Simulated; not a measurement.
## Angle-resolved view of the (111) face of bcc Li (18-atom slab)

Wanted: the bands by layer, the work function or ionisation potential, and valence spectra of the (111) face of bcc Li (18-atom slab).

Program: an electronic-structure code. Level of theory: DFT, PBEsol, plane-wave PAW, default files, scalar-relativistic. Results are calculated unless marked as measured.

## Step 1: Starting point

The structure is cubic, space group Im-3m (No. 229). The conventional cell has a = 3.509 Å, b = 3.509 Å, c = 3.509 Å, α = 90.00°, β = 90.00°, γ = 90.00°. Nearest to Li lie 8 Li at 3.04 Å.

As a file:

```cif
data_structure
_symmetry_space_group_name_H-M 'P 1'
_symmetry_Int_Tables_number 1
_cell_length_a 3.0391
_cell_length_b 3.0391
_cell_length_c 3.0391
_cell_angle_alpha 109.471
_cell_angle_beta 109.471
_cell_angle_gamma 109.471
_cell_volume 21.61
loop_
_atom_site_label
_atom_site_type_symbol
_atom_site_fract_x
_atom_site_fract_y
_atom_site_fract_z
_atom_site_occupancy
Li1 Li 0.00000 0.00000 0.00000 1
```

## Step 2: The crystal that the slab is cut from

The crystal itself, as given and without relaxation, is the reference for what the surface changes.

The input, input.yaml:

```yaml
crystal:
  lattice:
    - [-1.75465, 1.75465, 1.75465]
    - [1.75465, -1.75465, 1.75465]
    - [1.75465, 1.75465, -1.75465]
  atoms:
    - { symbol: Li, position: [0.0, 0.0, 0.0] }
kpoints:
  mp_grid: { grid: [16, 16, 16] }
scf:
  occupations: { method: fermi_dirac, width: 0.05 }
  n_extra_bands: 12
hamiltonian:
  xc: pbesol
  pseudopotentials: { kind: paw }
output:
  forces: true
  stress: true
  efg: { contact_densities: true }
  dos:
    projected: true
    de: 0.05
    e_range: [-30, 12]
    nscf_kmesh: { grid: [22, 22, 22] }
```

Run with:

```console
$ dft run input.yaml --threads 4 --pin off --max-ram 10240MiB --backend cpu --events-out ev --progress --plain --runs-dir out
```

Numbers of over 12 decimals in the logs are rounded to 6 here.

The program printed:

```text
scf.n_extra_bands = 12 over 2 filled bands (N_el = 3.0): the run solves 14 bands
Engine: dft, aarch64-unknown-linux-gnu
Pseudopotentials: kind: paw
Pseudopotential: Li, paw, valence charge 3, recommended cutoff 420 eV (normal), Li.paw
Functional definition: PBEsol
  exchange = pbesol_x
  correlation = pbesol_c
Crystal: 1 atoms, lattice volume = 21.609 Å³
Basis set: ecut = 420 eV, 429 PW (Γ), exchange–correlation on 48×48×48 points (8 copies of the dense FFT grid, shifted against one another)
Bands: 14, of which v1, the nominal top of the filled ones, is band 2 counted from 1 (1 counted from 0)
Symmetry: 48 space group operations
Space group: Im-3m (ITA 229), of the structure as read, at distance tolerance 2.8e-5 Å
k-points: 145 of 4096
Non-local potential: Li, projectors of the file, l = 0: 3, l = 1: 2, l = 2: 1
PAW form: soft (Blöchl's): semilocal exchange-correlation on the pseudo side does not see the compensation charge
PAW one-centre angular grid: Li, 110 points (default); XC on 64 Gauss nodes
Initial density: superposition of atomic densities (neutral atoms: chi_scale 0, normalization atom), corrected by the library's trained network
Initial wavefunctions: pseudopotential atomic-orbital guess
Functional: x = pbesol(κ = 0.804, μ = 0.123457), c = pbesol(β = 0.046)
SCF iter   1: F=—  HF=-202.996991 eV  |F-HF|=—  |Δ(HF+E_count)|=         —  Δρ=1.40e-3  dr2=1.27e-4  ethr=1.77e-3  ⟨swp⟩=4.5  Hψ=9878  notcnv=0  defer=413
preconditioner: auto → none  [metal: Δε(μ)=0.036 eV  Ē_g=21.195 eV  σ=0.050 eV  W_gap=0.18  n_scr=0 (ndim 8)  ℏωp=8.0 eV  f_vac=0.000  D(μ)=0.55/eV (n_scr^D=0)]
SCF iter   2: F=—  HF=-202.996508 eV  |F-HF|=—  |Δ(HF+E_count)|=   4.83e-4  Δρ=5.38e-4  dr2=1.80e-5  ethr=4.23e-6  ⟨swp⟩=2.0  Hψ=3371  notcnv=0  defer=668
SCF iter   3: F=—  HF=-202.996425 eV  |F-HF|=—  |Δ(HF+E_count)|=   8.33e-5  Δρ=1.89e-5  dr2=4.56e-8  ethr=6.00e-7  ⟨swp⟩=2.0  Hψ=1391  notcnv=0  defer=668
iter 4 did not close the SCF: its close was put off for the readings that it lacked (scf_convergence_deferred on its scf_iter line)
SCF iter   4: F=-202.996425 eV  HF=-202.996425 eV  |F-HF|=7.14e-10  |Δ(HF+E_count)|=   4.23e-7  Δρ=1.63e-6  dr2=3.34e-10  ethr=1.52e-9  ⟨swp⟩=2.0  Hψ=1392  notcnv=0  defer=668
iter 5 did not close the SCF: its close was put off for the readings that it lacked (scf_convergence_deferred on its scf_iter line)
SCF iter   5: F=-202.996425 eV  HF=-202.996425 eV  |F-HF|=5.68e-14  |Δ(HF+E_count)|=  7.53e-10  Δρ=2.59e-8  dr2=4.35e-14  ethr=1.11e-11  ⟨swp⟩=2.4  Hψ=1398  notcnv=0  defer=668
SCF iter   6: F=-202.996425 eV  HF=-202.996425 eV  |F-HF|=0.00e0  |Δ(HF+E_count)|=  5.68e-14  Δρ=7.65e-10  dr2=4.52e-17  ethr=1.00e-12  ⟨swp⟩=5.2  Hψ=8731  notcnv=0
SCF 1 converged in 6 iterations: F = -202.996425 eV  dr2 = 4.52e-17
  greatest PAW one-centre occupation: 0.999 electrons in one spin orbital (limit 2), on the Li atom at site 0 (counted from 0), in its partial waves of l = 0
NSCF: frozen V_eff on 328 k-points
SCF converged after 6 iterations
Free energy (F): -202.996425 eV
Harris-Foulkes:  -202.996425 eV  (|F-HF|=0.00e0)
Internal energy: -202.992116 eV  (E = F + TS)
E sigma→0 (E₀):  -202.994270 eV
Entropy (-TS):   -0.004309 eV (-4.309 meV/atom)
Fermi energy:    0.816696 eV
--- Per-component energies (eV) ---
  E_band       = -90.946376
  E_kinetic    = 20.952148
  E_local      = -133.908361  (includes V_loc(G=0)·N_el)
  E_nonlocal   = -33.222638
  E_hartree    = 39.754239
  E_xc         = -9.785655
  E_vxc        = -12.665770  (∫ρ·V_xc dr)
  E_paw        = -19.584264  (= ΣΔE_a)
  E_vpaw       = -11.610244  (= ΣTr[D̂ρ^β])
  E_aug_tail   = 0.000010  (compensation charges beyond the density's cutoff)
  E_ewald      = -67.197595
  E_smearing   = -0.004309  (= −TS)
  E_closure    = -0.000000  (closes the sum)
  Σ components = -202.996425   (vs F -202.996425, Δ=0.00e0)
--- Forces (eV/Å), atoms counted from 1 ---
  atom   1  Li     0.00000000     0.00000000    -0.00000000
  max |Σ_I F_I| component: 1.62e-32 eV/Å
--- Stress (GPa, compression-positive) ---
       -0.798606      -0.000000       0.000000
       -0.000000      -0.798606       0.000000
        0.000000      -0.000000      -0.798606
  P = ⅓ Tr σ = -0.7986 GPa (-7.986 kbar)
--- PAW observables at the nuclei: V_zz in 10²¹ V/m², potentials from the cell's mean, atoms counted from 1 ---
  atom   1  Li V_zz =    +0.000000   η = 0.0000   by run symmetry: forbidden
            electrostatic potential = -160.576647 V   contact ρ = 93.249284 e/Å³
--- Band table (eV; the first three rows and the last of 145) ---
  k-point 0: bands = [-45.2243, -2.6561, 14.8472, 14.8472, 14.8472, 19.3810, ... 8 higher]
  k-point 1: bands = [-45.2237, -2.5838, 14.3582, 14.4831, 14.7227, 18.2998, ... 8 higher]
  k-point 2: bands = [-45.2219, -2.3670, 12.9429, 13.7092, 14.3698, 17.2906, ... 8 higher]
  k-point 144: bands = [-45.1976, 6.1318, 6.1318, 6.1318, 8.3111, 8.3111, ... 8 higher]
```

Elapsed: 1.5 s, on 4 threads of Arm Neoverse V1, shared host; peak memory 0.3 GiB; 5 s of CPU time.

This step gave:

```
free energy                                    : -202.9964 eV
energy at zero smearing                        : -202.9943 eV
smearing term TS                               : 0.004309 eV
Fermi energy                                   : 0.8167 eV
symmetry operations                            : 48
pressure                                       : -0.7986 GPa
zero of energy                                 : Fermi level
share of occupied states in no projected shell : 0.0882 of the occupied states in the window
DOS at the Fermi level                         : 0.485 states/eV/cell
```

Maxima picked by a test of local sharpness, so broad peaks and shoulders can be missing; peaks within 0.45 eV of a curve's cut are left out. Valence peaks, by row:

| photon energy (eV) | binding energy (eV) | height (% of the maximum within 13 eV) | main shell | its share (%) |
| --- | --- | --- | --- | --- |
| 21.2 | 0.55 | 100 | Li 2s | 97.31 |
| 100 | 0.6 | 100 | Li 2s | 99.31 |
| 1487 | 0.6 | 100 | Li 2s | 99.95 |
| 5415 | 0.6 | 100 | Li 2s | 99.99 |
| 8048 | 0.6 | 100 | Li 2s | 99.99 |

Recipe: projected DOS times atomic cross section and asymmetry factor (linear light, 54.7° from the polarisation), occupied states only, Fermi edge at 300 K, a Lorentzian width of 0.1 eV growing by 0 eV per eV of binding energy, and a resolution of 0.35 eV. Curves are cut 10 eV under the photon energy, above any shell that the free atom's threshold puts out of reach, or at the lower edge of the window: 5 eV at 21.2 eV, 5 eV at 100 eV, 5 eV at 1486.7 eV, 5 eV at 5414.7 eV and 5 eV at 8047.8 eV. Matrix elements of the solid and inelastic losses aren't modelled, nor non-dipole terms, which matter above 3 keV.

Share of each shell in the spectrum's area (%), by photon energy:

```csv
shell,21.2 eV,100 eV,1486.7 eV,5414.7 eV,8047.8 eV
Li 2s,98.5,99.6,100.0,100.0,100.0
Li 2p*,1.5,0.4,0.0,0.0,0.0
```

Cross sections used, in Mb an electron:

| shell | 21.2 eV | 100 eV | 1486.7 eV | 5414.7 eV | 8047.8 eV |
| --- | --- | --- | --- | --- | --- |
| Li 2s | 0.47 | 0.018 | 1.1e-5 | 1.7e-7 | 4.6e-8 |
| Li 2p* | 0.075 | 8.0e-4 | 3.3e-8 | 1.5e-10 | 2.3e-11 |

At the Fermi level the DOS is 0.48 states/eV a cell.

## Step 3: Relaxing the atoms

System of this step: Li. The cell holds 18 atoms: 18 Li. Cell: a = 4.963 Å, b = 4.963 Å, c = 30.222 Å, α = 90.0°, β = 90.0°, γ = 60.0°. It derives from Li. How the cell was made: stoichiometric; both faces alike. Regions: L1, 1 atom (1 Li); L2, 1 atom (1 Li); L3, 1 atom (1 Li); mid, 4 atoms (4 Li); rest, 11 atoms (11 Li). Vacuum lies along c.

The cut or typed positions aren't at rest, and spectra shift with geometry, so the relaxation comes first. 6 atoms are held to stand for the bulk.

The input, input.yaml:

```yaml
crystal:
  lattice:
    - [4.9628996544, 0.0, 0.0]
    - [2.4814498272, 4.2979971772, 0.0]
    - [0.0, 0.0, 30.2218100472]
  atoms:
    - { symbol: Li, position: [0.0, 0.0, 0.784923537] }
    - { symbol: Li, position: [0.333333333, 0.333333333, 0.751403121] }
    - { symbol: Li, position: [0.666666667, 0.666666667, 0.717882705] }
    - { symbol: Li, position: [0.0, 0.0, 0.684362289] }
    - { symbol: Li, position: [0.333333333, 0.333333333, 0.650841873] }
    - { symbol: Li, position: [0.666666667, 0.666666667, 0.617321457] }
    - { symbol: Li, position: [0.0, 0.0, 0.58380104] }
    - { symbol: Li, position: [0.333333333, 0.333333333, 0.550280624] }
    - { symbol: Li, position: [0.666666667, 0.666666667, 0.516760208] }
    - { symbol: Li, position: [0.0, 0.0, 0.483239792] }
    - { symbol: Li, position: [0.333333333, 0.333333333, 0.449719376] }
    - { symbol: Li, position: [0.666666667, 0.666666667, 0.41619896] }
    - { symbol: Li, position: [0.0, 0.0, 0.382678543] }
    - { symbol: Li, position: [0.333333333, 0.333333333, 0.349158127] }
    - { symbol: Li, position: [0.666666667, 0.666666667, 0.315637711] }
    - { symbol: Li, position: [0.0, 0.0, 0.282117295] }
    - { symbol: Li, position: [0.333333333, 0.333333333, 0.248596879] }
    - { symbol: Li, position: [0.666666667, 0.666666667, 0.215076463] }
kpoints:
  mp_grid: { grid: [6, 6, 1] }
scf:
  occupations: { method: fermi_dirac, width: 0.05 }
  n_extra_bands: 14
hamiltonian:
  xc: pbesol
  pseudopotentials: { kind: paw }
output:
  forces: true
  write_potential: true
  volumetric_format: []
relax:
  f_tol: 0.03
  max_steps: 45
  constraints: [{ sites: [6, 7, 8, 9, 10, 11] }]
```

The program printed:

```text
[...]
Crystal: 18 atoms, lattice volume = 644.647 Å³
Basis set: ecut = 420 eV, 12575 PW (Γ), exchange–correlation on 72×72×432 points (8 copies of the dense FFT grid, shifted against one another)
Bands: 41, of which v1, the nominal top of the filled ones, is band 27 counted from 1 (26 counted from 0)
Symmetry: 12 space group operations
[...]
k-points: 7 of 36
[...]
SCF iter   1: F=—  HF=-3652.419867 eV  |F-HF|=—  |Δ(HF+E_count)|=         —  Δρ=1.36e-3  dr2=6.58e-2  ethr=1.77e-3  ⟨swp⟩=12.9  Hψ=1977  notcnv=0  defer=1
[...]
SCF iter   6: F=-3652.412091 eV  HF=-3652.412091 eV  |F-HF|=5.28e-8  |Δ(HF+E_count)|=   3.68e-8  Δρ=1.09e-6  dr2=5.55e-8  ethr=2.06e-9  ⟨swp⟩=8.3  Hψ=1682  notcnv=0
SCF 1 converged in 6 iterations: F = -3652.412091 eV  dr2 = 5.55e-8
[...]
relax step   1: F+E_penalty+E_count = -3652.41209112 eV  Δ(F+E_penalty+E_count) = +0.000e0 eV  max|allowed force component| = 2.019e-1 eV/Å  Δτ_max = 0.0000 Å  (6 SCF iters, dr2 threshold 2.25e-5 eV, accepted)
[...]
iter 1 solved again at ethr=2.32e-4 eV; its pass at ethr=3.10e-3 eV (dr2=1.25e-1 eV) is discarded
[...]
SCF iter   5: F=-3652.480310 eV  HF=-3652.480311 eV  |F-HF|=1.02e-6  |Δ(HF+E_count)|=   4.56e-8  Δρ=4.78e-6  dr2=1.30e-6  ethr=4.72e-9  ⟨swp⟩=8.7  Hψ=1603  notcnv=0
SCF 2 converged in 5 iterations: F = -3652.480310 eV  dr2 = 1.30e-6
[...]
relax step   2: F+E_penalty+E_count = -3652.48030954 eV  Δ(F+E_penalty+E_count) = -6.822e-2 eV  max|allowed force component| = 6.330e-2 eV/Å  Δτ_max = 0.1943 Å  (5 SCF iters, dr2 threshold 2.55e-6 eV, accepted)
SCF iter   1: F=—  HF=-3652.517572 eV  |F-HF|=—  |Δ(HF+E_count)|=         —  Δρ=1.48e-3  dr2=3.96e-1  ethr=2.25e-3  ⟨swp⟩=4.1  Hψ=741  notcnv=0  defer=6
[...]
SCF iter   6: F=-3652.497022 eV  HF=-3652.497022 eV  |F-HF|=1.04e-8  |Δ(HF+E_count)|=   7.17e-9  Δρ=9.92e-7  dr2=2.75e-8  ethr=1.85e-10  ⟨swp⟩=9.0  Hψ=1312  notcnv=0
SCF 3 converged in 6 iterations: F = -3652.497022 eV  dr2 = 2.75e-8
relax step   3: F+E_penalty+E_count = -3652.49702233 eV  Δ(F+E_penalty+E_count) = -1.671e-2 eV  max|allowed force component| = 1.797e-2 eV/Å  Δτ_max = 0.1764 Å  (6 SCF iters, accepted)
NSCF: frozen V_eff on 7 k-points
the band table was solved once a step of the walk had ended and its energy, with any forces and stress, was formed, with the checks that follow a solve (1837 applications of the Hamiltonian). They found nothing against the state; the energy, forces and stress were not computed again (output.eigenvalues in the input reference)
WARN: The output density's exchange-correlation potential varies sharply where the density is thin. Do not read a vacuum level from v_tot or v_xc, or from such a field of the output density. On a cell that repeats whose density bears no net charge and no dipole along the vacuum's axis use v_es (v_loc + v_h of the components); under efield.dipole_correction with no amplitude use v_es + v_field, which holds any externa [...]
SCF converged after 6 iterations
Free energy (F): -3652.497022 eV
[...]
Internal energy: -3652.434538 eV  (E = F + TS)
E sigma→0 (E₀):  -3652.465780 eV
Entropy (-TS):   -0.062484 eV (-3.471 meV/atom)
Fermi energy:    -0.595869 eV
[...]
--- Forces (eV/Å), atoms counted from 1 ---
  atom   1  Li    -0.00000000    -0.00000000     0.00807280
  atom   2  Li    -0.00000000    -0.00000000     0.00042204
  atom   3  Li     0.00000000    -0.00000000     0.00342066
  atom   4  Li    -0.00000000    -0.00000000    -0.01254944
  atom   5  Li     0.00000000    -0.00000000     0.01796505
  atom   6  Li    -0.00000000     0.00000000    -0.00853219
  atom   7  Li    -0.00000000     0.00000000    -0.04766946
  atom   8  Li    -0.00000000    -0.00000000    -0.06608964
  atom   9  Li     0.00000000     0.00000000     0.03578825
  atom  10  Li    -0.00000000    -0.00000000    -0.03578825
  atom  11  Li     0.00000000     0.00000000     0.06608964
  atom  12  Li     0.00000000     0.00000000     0.04766946
  atom  13  Li     0.00000000     0.00000000     0.00853219
  atom  14  Li    -0.00000000     0.00000000    -0.01796505
  atom  15  Li     0.00000000     0.00000000     0.01254944
  atom  16  Li     0.00000000     0.00000000    -0.00342066
  atom  17  Li    -0.00000000     0.00000000    -0.00042204
  atom  18  Li     0.00000000     0.00000000    -0.00807280
  max |Σ_I F_I| component: 5.20e-18 eV/Å
--- Band table (eV; the first three rows and the last of 7) ---
  k-point 0: bands = [... 23 lower, -1.6031, -0.8539, 0.0050, 0.7628, 1.5805, 1.6604, 1.6604, 1.7269, ... 10 higher]
  k-point 1: bands = [... 23 lower, -1.4280, -0.6892, 0.1329, 0.1784, 0.3825, 0.5874, 0.7815, 0.8193, ... 10 higher]
  k-point 2: bands = [... 23 lower, -1.2981, -1.0924, -0.9167, -0.7044, -0.2578, -0.2151, -0.0791, 0.1547, ... 10 higher]
  k-point 6: bands = [... 23 lower, -1.7854, -1.4110, -1.4110, -1.3959, -0.8989, -0.8989, -0.8629, -0.2702, ... 10 higher]
--- Relaxed structure (3 steps of the walk, 3 accepted, 0 SCFs on fresh bases) ---
  F+E_penalty+E_count = -3652.49702233 eV   max|allowed force component| = 1.797e-2 eV/Å
  atoms:
    - { symbol: Li, position: [-2.3157516297514124e-18, -1.879591016478393e-18, 0.777700] }
    - { symbol: Li, position: [0.333333, 0.333333, 0.739138] }
    - { symbol: Li, position: [0.666667, 0.666667, 0.717167] }
    - { symbol: Li, position: [-7.429864838735222e-19, -6.030485750336927e-19, 0.682045] }
    - { symbol: Li, position: [0.333333, 0.333333, 0.645159] }
    - { symbol: Li, position: [0.666667, 0.666667, 0.616941] }
    - { symbol: Li, position: [0.0, 0.0, 0.58380104] }
    - { symbol: Li, position: [0.333333, 0.333333, 0.550280624] }
    - { symbol: Li, position: [0.666667, 0.666667, 0.516760208] }
    - { symbol: Li, position: [0.0, 0.0, 0.483240] }
    - { symbol: Li, position: [0.333333, 0.333333, 0.449719376] }
    - { symbol: Li, position: [0.666667, 0.666667, 0.41619896] }
    - { symbol: Li, position: [1.219058414575348e-19, 0, 0.383059] }
    - { symbol: Li, position: [0.333333, 0.333333, 0.354841] }
    - { symbol: Li, position: [0.666667, 0.666667, 0.317955] }
    - { symbol: Li, position: [2.2937462278794733e-19, 1.861730225562345e-19, 0.282833] }
    - { symbol: Li, position: [0.333333, 0.333333, 0.260862] }
    - { symbol: Li, position: [0.666667, 0.666667, 0.222300] }
```

Wall time 11 s (4 threads); peak memory 1.1 GiB.

The steps of the relaxation:

```
step  energy less that of the first step (eV)  largest force component (eV/Å)
   1                                   0.0000                          0.2019
   2                                  -0.0682                          0.0633
   3                                  -0.0849                          0.0180
```

Forces are held to the 12 operations that the run works with; a distortion that breaks them can't arise in this run.

The atoms that moved most (Å):

| atom | dx | dy | dz | length |
| --- | --- | --- | --- | --- |
| Li17 | 0.000 | 0.000 | 0.371 | 0.371 |
| Li2 | 0.000 | 0.000 | -0.371 | 0.371 |
| Li18 | 0.000 | 0.000 | 0.218 | 0.218 |
| Li1 | 0.000 | 0.000 | -0.218 | 0.218 |
| Li5 | 0.000 | 0.000 | -0.172 | 0.172 |
| Li14 | 0.000 | 0.000 | 0.172 | 0.172 |
| Li4 | 0.000 | 0.000 | -0.070 | 0.070 |
| Li15 | 0.000 | 0.000 | 0.070 | 0.070 |

Numbers from this step:

| Quantity | Value |
| --- | --- |
| free energy | -3652.4970 eV |
| energy at zero smearing | -3652.4658 eV |
| smearing term TS | 0.06248 eV |
| Fermi energy | -0.5959 eV |
| symmetry operations | 12 |
| work function, upper face | 2.905 eV |
| work function, lower face | 2.905 eV |

The relaxation ends 4.7 meV an atom lower, with a largest force component of 0.018 eV/Å on the free atoms.

(Continued in part 2 of 3.)

[Logs are printed without paths, hosts, clocks, repeated set-up lines and the standing remarks that a program may print on its own settings, such as how far it seeks lower states.]

[Hosts, paths, dates, database ids (printed as entryN), source tags and the programs' standing remarks are cut or masked in the printed files.]

[Maps of the electrostatic potential energy from the program leave out the sawtooth potential of an applied field or a dipole correction, so their vacuum need not be flat; work functions include it.]
